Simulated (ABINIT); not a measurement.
# A GW run on MgO (P6_3mc) in ABINIT, with inputs changed

Aim: change inputs of a GW run on MgO (P6_3mc) and see what moves.

Program: ABINIT 10.8.3. Level of theory: PBEsol and many-body steps on it, plane waves. Results are calculated unless marked as measured.

## Step 1: Starting point

Symmetry: P6_3mc, No. 186, hexagonal system. Conventional cell: a = 3.308 Å, b = 3.308 Å, c = 4.983 Å, α = 90.00°, β = 90.00°, γ = 120.00°. Nearest to Mg lie 4 O at 1.97 to 1.99 Å. Nearest to O lie 4 Mg at 1.97 to 1.99 Å. Farther neighbours and most contacts between anions are not listed.

The cell and positions are those that the Materials Project relaxed with its own functionals (PBE, PBE+U or r2SCAN), kept fixed. This is not the form that MgO usually takes at ambient conditions.

## Step 2: Screening, 3×3×2 mesh, 81 bands, screening to 152.4 eV

This step: ABINIT 10.8.3; RPA screening on PBEsol, plane waves, norm-conserving pseudopotentials.

The RPA dielectric matrix is built and inverted for each q.

Contents of run.abi:

```
acell 3*1.0 Angstrom
rprim 
  3.307786986490 0.000000000027 0.000000000000
  -1.653893493269 2.864627560595 0.000000000000
  0.000000000000 0.000000000000 4.982881670000
ntypat 2
znucl 12 8
natom 4
typat 1 1 2 2
xred 
  0.333333333333 0.666666666667 0.002159740000
  0.666666666667 0.333333333333 0.502159740000
  0.333333333333 0.666666666667 0.402440260000
  0.666666666667 0.333333333333 0.902440260000
pp_dirpath "pseudos"
pseudos "Mg.upf, O.upf"
ecut 38
ngkpt 3 3 2
nshiftk 1
shiftk 0 0 0
kptopt 1
chksymbreak 0
istwfk *1
occopt 1
irdwfk 1
optdriver 3
nband 81
ecuteps 5.6
inclvkb 2
awtr 1
symchi 1
indata_prefix "in"
outdata_prefix "out"
tmpdata_prefix "tmp"
```

Run with:

```console
OMP_NUM_THREADS=1 mpirun -n 4 abinit run.abi > log
```

The program printed:

```text
.Version 10.8.3 of ABINIT. v10.8.2 released Aug 2026.

 Symmetries : space group P6_3 m c (#186); Bravais hP (primitive hexag.)
[... echo of the input left out ...]
== DATASET  1 ==================================================================
-   mpi_nproc: 4, omp_nthreads: 1 (-1 if OMP is not activated)

--- !DatasetInfo
iteration_state: {dtset: 1, }
dimensions: {natom: 4, nkpt: 6, mband: 81, nsppol: 1, nspinor: 1, nspden: 1, mpw: 3588, }
cutoff_energies: {ecut:  38.0, pawecutdg:  -1.0, }
electrons: {nelect:   3.20000000E+01, charge:   0.00000000E+00, occopt:   1.00000000E+00, tsmear:   1.00000000E-02, }

 SCREENING: Calculation of the susceptibility and dielectric matrices

 Based on a program developped by R.W. Godby, V. Olevano, G. Onida, and L. Reining.
 Incorporated in ABINIT by V. Olevano, G.-M. Rignanese, and M. Torrent.
.Using double precision arithmetic ; gwpc =  8

[... cell and pseudopotentials left out ...]
--------------------------------------------------------------------------------

 ==== K-mesh for the wavefunctions ====
 Number of points in the irreducible wedge :     6
[... list of points left out ...]
 Together with 12 symmetry operations and time-reversal symmetry
 yields    18 points in the full Brillouin Zone.

 ==== Q-mesh for the screening function ====
 Number of points in the irreducible wedge :     6
[... list of points left out ...]
 Together with 12 symmetry operations and time-reversal symmetry
 yields    18 points in the full Brillouin Zone.

 setmesh: FFT mesh size selected  =    24x   24x   40
          total number of points  =        23040

 vcoul_init : cutoff-mode = AUXILIARY_FUNCTION
 q-points for optical limit:   1
     1)      0.000010    0.000020    0.000030

- screening: taking advantage of time-reversal symmetry
- Maximum band index for partially occupied states nbvw = 16
- Remaining bands to be divided among processors   nbcw = 65
- Number of bands treated by each node ~16

 Number of electrons calculated from density =   32.0000; Expected =   32.0000
 average of density, n =  0.100431
 r_s =    1.3346
 omega_plasma =   30.5696 [eV]

 calculating chi0 at frequencies [eV] :
  1    0.000000E+00    0.000000E+00
  2    0.000000E+00    3.056956E+01

--------------------------------------------------------------------------------
  q-point number  1        q = ( 0.000000, 0.000000, 0.000000) [r.l.u.]
--------------------------------------------------------------------------------
[... chi0 elements left out ...]
 For q-point:  0.000010 0.000020 0.000030
  dielectric constant =   3.1508
  dielectric constant without local fields =   3.3959

  Average fulfillment of the sum rule on Im[epsilon] for q-point    1 :     45.98  [%]
[... wings left out ...]
  q-point number  2        q = ( 0.333333, 0.000000, 0.000000) [r.l.u.]
--------------------------------------------------------------------------------
[... chi0 elements left out ...]
  Average fulfillment of the sum rule on Im[epsilon] for q-point    2 :     51.57  [%]

 [... 4 further q-points ...]
```

The job ended after 8.8 s (4 MPI ranks of Arm Neoverse V2, shared host; peak memory 0.59 GiB; 35 s of CPU time).

This step gave:

```
ε∞ with local fields, on this mesh, along the program's q direction : 3.151
the same without local fields                                       : 3.396
plasma frequency                                                    : 30.57 eV
plane waves in the screening matrix                                 : 197
```

Local fields lower ε∞ by 7 %. On a Γ-centred mesh this coarse the value itself is usually too large, while a short band sum pulls it down.

## Step 3: Base

The self-energy is evaluated for the states that the input lists, and the levels follow from it, in one-shot runs by the linearised quasiparticle equation.

This step: G0W0 on PBEsol, plane waves, norm-conserving pseudopotentials.

Changes to run.abi since step 2:

```diff
@@ -25,8 +25,15 @@
 irdwfk 1
-optdriver 3
+optdriver 4
 nband 81
+gwcalctyp 0
+ecutsigx 38
+symsigma 1
+nkptgw 1
+kptgw 
+  0.0000000000 0.0000000000 0.0000000000
+bdgw 
+  14 18
 ecuteps 5.6
-inclvkb 2
-awtr 1
-symchi 1
+irdscr 1
+ppmodel 1
 indata_prefix "in"
```

The program printed:

```text
.Version 10.8.3 of ABINIT. v10.8.2 released Aug 2026.

 Symmetries : space group P6_3 m c (#186); Bravais hP (primitive hexag.)
[... echo of the input left out ...]
== DATASET  1 ==================================================================
-   mpi_nproc: 4, omp_nthreads: 1 (-1 if OMP is not activated)

--- !DatasetInfo
iteration_state: {dtset: 1, }
dimensions: {natom: 4, nkpt: 6, mband: 81, nsppol: 1, nspinor: 1, nspden: 1, mpw: 3588, }
cutoff_energies: {ecut:  38.0, pawecutdg:  -1.0, }
electrons: {nelect:   3.20000000E+01, charge:   0.00000000E+00, occopt:   1.00000000E+00, tsmear:   1.00000000E-02, }

 SIGMA: Calculation of the GW corrections

 Based on a program developped by R.W. Godby, V. Olevano, G. Onida, and L. Reining.
 Incorporated in ABINIT by V. Olevano, G.-M. Rignanese, and M. Torrent.
.Using double precision arithmetic ; gwpc =  8

[... cell and pseudopotentials left out ...]
--------------------------------------------------------------------------------

 ==== K-mesh for the wavefunctions ====
 Number of points in the irreducible wedge :     6
[... list of points left out ...]
 Together with 12 symmetry operations and time-reversal symmetry
 yields    18 points in the full Brillouin Zone.

 ==== Q-mesh for screening function ====
 Number of points in the irreducible wedge :     6
[... list of points left out ...]
 Together with 12 symmetry operations and time-reversal symmetry
 yields    18 points in the full Brillouin Zone.

 vcoul_init : cutoff-mode = AUXILIARY_FUNCTION
 q-points for optical limit:   1
     1)      0.000010    0.000020    0.000030
 setmesh: FFT mesh size selected  =    32x   32x   54
          total number of points  =        55296

 Number of electrons calculated from density =   32.0000; Expected =   32.0000
 average of density, n =  0.100431
 r_s =    1.3346
 omega_plasma =   30.5696 [eV]

 === KS Band Gaps ===
  >>>> For spin  1
   Minimum direct gap =   3.3649 [eV], located at k-point      :   0.0000  0.0000  0.0000
   Fundamental gap    =   3.3649 [eV], Top of valence bands at :   0.0000  0.0000  0.0000
                                       Bottom of conduction at :   0.0000  0.0000  0.0000
 SIGMA fundamental parameters:
 PLASMON POLE MODEL  1
 number of plane-waves for SigmaX                 3549
 number of plane-waves for SigmaC and W            197
 number of plane-waves for wavefunctions          3549
 number of bands                                    81
 number of independent spin polarizations            1
 number of spinorial components                      1
 number of k-points in IBZ                           6
 number of q-points in IBZ                           6
 number of symmetry operations                      12
 number of k-points in BZ                           18
 number of q-points in BZ                           18
 number of frequencies for dSigma/dE                 9
 frequency step for dSigma/dE [eV]                0.25
 number of omega for Sigma on real axis              0
 max omega for Sigma on real axis  [eV]           0.00
 zcut for avoiding poles [eV]                     0.10

 EPSILON^-1 parameters (SCR file):
 dimension of the eps^-1 matrix on file            197
 dimension of the eps^-1 matrix used               197
 number of plane-waves for wavefunctions          3549
 number of bands                                    81
 number of q-points in IBZ                           6
 number of frequencies                               2
 number of real frequencies                          1
 number of imag frequencies                          1

 matrix elements of self-energy operator (all in [eV])

 Perturbative Calculation

--- !SelfEnergy_ee
iteration_state: {dtset: 1, }
kpoint     : [   0.000,    0.000,    0.000, ]
spin       : 1
KS_gap     :    3.365
QP_gap     :    5.343
Delta_QP_KS:    1.978
data: !SigmaeeData |
     Band     E0 <VxcDFT>   SigX SigC(E0)      Z dSigC/dE  Sig(E)    E-E0       E
       14   1.814 -19.089 -24.713   4.357   0.789  -0.268 -20.089  -0.999   0.815
       15   1.814 -19.089 -24.713   4.357   0.789  -0.268 -20.089  -0.999   0.815
       16   2.259 -19.448 -24.889   4.290   0.791  -0.265 -20.358  -0.910   1.349
       17   5.624 -10.879  -6.575  -3.051   0.853  -0.173  -9.811   1.068   6.692
       18  10.677 -10.754  -5.463  -3.637   0.855  -0.170  -9.340   1.414  12.091

== END DATASET(S) ==============================================================
================================================================================

 -outvars: echo values of variables after computation  --------
           etotal      0.0000000000E+00
            nband          81
             nkpt           6
          spgroup         186
 [... the other variables as echoed above ...]

 Calculation completed.
```

The job ended after 3 s (4 MPI ranks; peak memory 0.14 GiB; 12 s of CPU time).

Numbers from this step:

```yaml
g0w0_gap_on_the_points_computed: 5.343 eV
starting_gap_on_the_mesh: 3.365 eV
k_of_the_valence_top: 0, 0, 0
k_of_the_conduction_bottom: 0, 0, 0
z_at_the_valence_top: 0.791
z_at_the_conduction_bottom: 0.853
least_direct_g0w0_gap_on_the_computed_points: 5.343 eV
```

The gap on the mesh goes from 3.36 eV to 5.34 eV, a correction of +1.98 eV.

## Step 4: Coulomb singularity

Changes to run.abi since step 3:

```diff
@@ -38,2 +38,3 @@
 ppmodel 1
+gw_icutcoul 7
 indata_prefix "in"
```

The program printed:

```text
.Version 10.8.3 of ABINIT. v10.8.2 released Aug 2026.

 Symmetries : space group P6_3 m c (#186); Bravais hP (primitive hexag.)
[... echo of the input left out ...]
== DATASET  1 ==================================================================
-   mpi_nproc: 4, omp_nthreads: 1 (-1 if OMP is not activated)

--- !DatasetInfo
iteration_state: {dtset: 1, }
dimensions: {natom: 4, nkpt: 6, mband: 81, nsppol: 1, nspinor: 1, nspden: 1, mpw: 3588, }
cutoff_energies: {ecut:  38.0, pawecutdg:  -1.0, }
electrons: {nelect:   3.20000000E+01, charge:   0.00000000E+00, occopt:   1.00000000E+00, tsmear:   1.00000000E-02, }

 SIGMA: Calculation of the GW corrections

 Based on a program developped by R.W. Godby, V. Olevano, G. Onida, and L. Reining.
 Incorporated in ABINIT by V. Olevano, G.-M. Rignanese, and M. Torrent.
.Using double precision arithmetic ; gwpc =  8

[... cell and pseudopotentials left out ...]
--------------------------------------------------------------------------------

 ==== K-mesh for the wavefunctions ====
 Number of points in the irreducible wedge :     6
[... list of points left out ...]
 Together with 12 symmetry operations and time-reversal symmetry
 yields    18 points in the full Brillouin Zone.

 ==== Q-mesh for screening function ====
 Number of points in the irreducible wedge :     6
[... list of points left out ...]
 Together with 12 symmetry operations and time-reversal symmetry
 yields    18 points in the full Brillouin Zone.

 vcoul_init : cutoff-mode = AUX_GB
 q-points for optical limit:   1
     1)      0.000010    0.000020    0.000030
 setmesh: FFT mesh size selected  =    32x   32x   54
          total number of points  =        55296

 Number of electrons calculated from density =   32.0000; Expected =   32.0000
[...]
number of q-points in IBZ                           6
 number of symmetry operations                      12
 number of k-points in BZ                           18
 number of q-points in BZ                           18
 number of frequencies for dSigma/dE                 9
 frequency step for dSigma/dE [eV]                0.25
 number of omega for Sigma on real axis              0
 max omega for Sigma on real axis  [eV]           0.00
 zcut for avoiding poles [eV]                     0.10

 EPSILON^-1 parameters (SCR file):
 dimension of the eps^-1 matrix on file            197
 dimension of the eps^-1 matrix used               197
 number of plane-waves for wavefunctions          3549
 number of bands                                    81
 number of q-points in IBZ                           6
 number of frequencies                               2
 number of real frequencies                          1
 number of imag frequencies                          1

 matrix elements of self-energy operator (all in [eV])

 Perturbative Calculation

--- !SelfEnergy_ee
iteration_state: {dtset: 1, }
kpoint     : [   0.000,    0.000,    0.000, ]
spin       : 1
KS_gap     :    3.365
QP_gap     :    5.370
Delta_QP_KS:    2.005
data: !SigmaeeData |
     Band     E0 <VxcDFT>   SigX SigC(E0)      Z dSigC/dE  Sig(E)    E-E0       E
       14   1.814 -19.089 -24.848   4.403   0.787  -0.270 -20.157  -1.067   0.747
       15   1.814 -19.089 -24.848   4.403   0.787  -0.270 -20.157  -1.067   0.747
       16   2.259 -19.448 -25.024   4.336   0.789  -0.267 -20.426  -0.978   1.280
       17   5.624 -10.879  -6.575  -3.097   0.851  -0.175  -9.852   1.027   6.651
       18  10.677 -10.754  -5.463  -3.683   0.853  -0.172  -9.382   1.372  12.049

== END DATASET(S) ==============================================================
================================================================================

 -outvars: echo values of variables after computation  --------
           etotal      0.0000000000E+00
            nband          81
             nkpt           6
          spgroup         186
 [... the other variables as echoed above ...]

 Calculation completed.
```

It took 2.9 s on 4 MPI ranks; peak memory 0.14 GiB.

Numbers from this step:

```
G0W0 gap on the points computed              : 5.371 eV
starting gap on the mesh                     : 3.365 eV
k of the valence top                         : 0, 0, 0
k of the conduction bottom                   : 0, 0, 0
Z at the valence top                         : 0.789
Z at the conduction bottom                   : 0.851
least direct G0W0 gap on the computed points : 5.371 eV
```

Against G0W0 in ABINIT (3×3×2 mesh, 81 bands, screening to 152.4 eV, Godby-Needs plasmon pole), the gap moves by +0.028 eV.

## Step 5: The runs together

Times are wall times on 4 MPI ranks of Arm Neoverse V2, shared host, good to a factor of about two. A run's time includes the screening step that it read.

| run | mesh | bands | screening cutoff (eV) | DFT gap (eV) | gap on the mesh (eV) | direct (eV) | ε∞ used | time |
| --- | --- | --- | --- | --- | --- | --- | --- | --- |
| base | 3×3×2 | 81 | 152.4 | 3.365 | 5.343 | 5.343 | 3.15 | 12 s |
| Coulomb singularity | 3×3×2 | 81 | 152.4 | 3.365 | 5.371 | 5.371 | 3.15 | 12 s |

## Step 6: Outcome

| Quantity | Value |
| --- | --- |
| base | 5.343 eV |
| Coulomb singularity | 5.371 eV |
| known limits | not at the basis limit; coarse k mesh |

In words: Coulomb singularity: +0.028 eV against base (keys changed: gw_icutcoul). Bands and cutoff are finite, so the gap is not at the basis limit. The miss can reach some tenths of an eV and take either sign; the mesh is an error of its own. In the G0W0 runs levels were corrected at 1 k point alone, so a gap called «on the mesh» is the least over those, and an edge elsewhere would be missed. The 3×3×2 mesh is coarse for this cell, which bears on the long-range parts of exchange and screening.

[Paths, hosts, dates, memory and timing lines, banners, echoed tables and standing remarks are left out of the program output.]

[Logs are printed without paths, hosts, clocks, repeated set-up lines and the standing remarks that a program may print on its own settings, such as how far it seeks lower states.]

[Runs of the session that timed out or met a known fault of the program may be left out.]

[Hosts, paths, dates, database ids (printed as entryN), source tags and the programs' standing remarks are cut or masked in the printed files.]

[G0W0 gaps are taken among the corrected bands and points alone; a level outside them can change the order at an edge.]

[Where the unnamed code stands beside ABINIT at settings called matched, ABINIT's density can come from a denser mesh and the files from another edition; pairs whose starting gaps differed by over 0.03 eV were left out, so agreement reads better than it is.]
